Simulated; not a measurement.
Some values are withheld and marked by numbers in brackets.

```json
{"subject": "Bands by layer and vacuum level of bilayer GeS2", "lattice_ang": [[3.4873, 0.0, 0.0], [0.0, 3.4873, 0.0], [0.0, 0.0, 23.5002]], "atoms": [["S", 0.5, 0.0, 0.67], ["Ge", 0.5, 0.5, 0.61], ["S", 0.0, 0.5, 0.5499], ["S", 0.5, 0.0, 0.4501], ["Ge", 0.0, 0.0, 0.39], ["S", 0.0, 0.5, 0.33]], "method": "DFT, PBEsol, plane-wave PAW, default files, scalar-relativistic", "program": "unnamed code", "settings_of_one_run": "cutoff 420 eV, 8×8×1 k-mesh, Fermi-Dirac occupations, smearing width 0.02 eV, photon energies (21.2, 150, 1486.7, 5950, 8047.8) eV, gaussian fwhm 0.1 eV, lorentzian fwhm at zero 0.1 eV, lorentzian slope 0.03 eV per eV, sample temperature 20 K, light linear, analyser angle 54.7 deg from the beam (unpolarised) or the polarisation (linear), emission gaussian fwhm 0.5 eV, emission angle 60 deg from the normal, DOS method Gaussian, spectral half width 0.2 eV, supercell matrix ([1, 0, 0], [0, 1, 0], [0, 0, 1]), primitive lattice ([3.48735, 0.0, 0.0], [0.0, 3.48735, 0.0], [0.0, 0.0, 23.500185]) Å, paw", "cost": "5 runs, 75 s in all on 2 threads of Arm Neoverse V2, shared host (the runs of this entry)", "notes": "The program’s warnings: xc potential rough in thin density. At 1486.7 eV the valence spectrum has its highest listed peaks within 13 eV at 1.9 eV (S 3p), 3.1 eV (S 3p), 3.7 eV (S 3p), 8.1 eV (mixed, Ge 4s leading) and 12.4 eV (S 3s), and the deeper Ge 3d line at 25.1 eV is higher still (without the spin–orbit splitting that a measurement shows). The affinity uses the Kohn–Sham gap, which is too small, so the true affinity is lower and the true ionisation potential usually higher.", "results": {"ionisation_potential": "5.67 eV", "electron_affinity_kohn_sham": "[1]"}}
```

Fill in the bracketed values.

[1] electron affinity (Kohn–Sham) (GeS2): 4.47 eV. The valence top of bilayer GeS2 lies 5.67 eV below the vacuum and the lowest empty level 4.47 eV.

[Logs are printed without paths, hosts, clocks, repeated set-up lines and the standing remarks that a program may print on its own settings, such as how far it seeks lower states.]

[Hosts, paths, dates, database ids (printed as entryN), source tags and the programs' standing remarks are cut or masked in the printed files.]

[Maps of the electrostatic potential energy from the program leave out the sawtooth potential of an applied field or a dipole correction, so their vacuum need not be flat; work functions include it.]
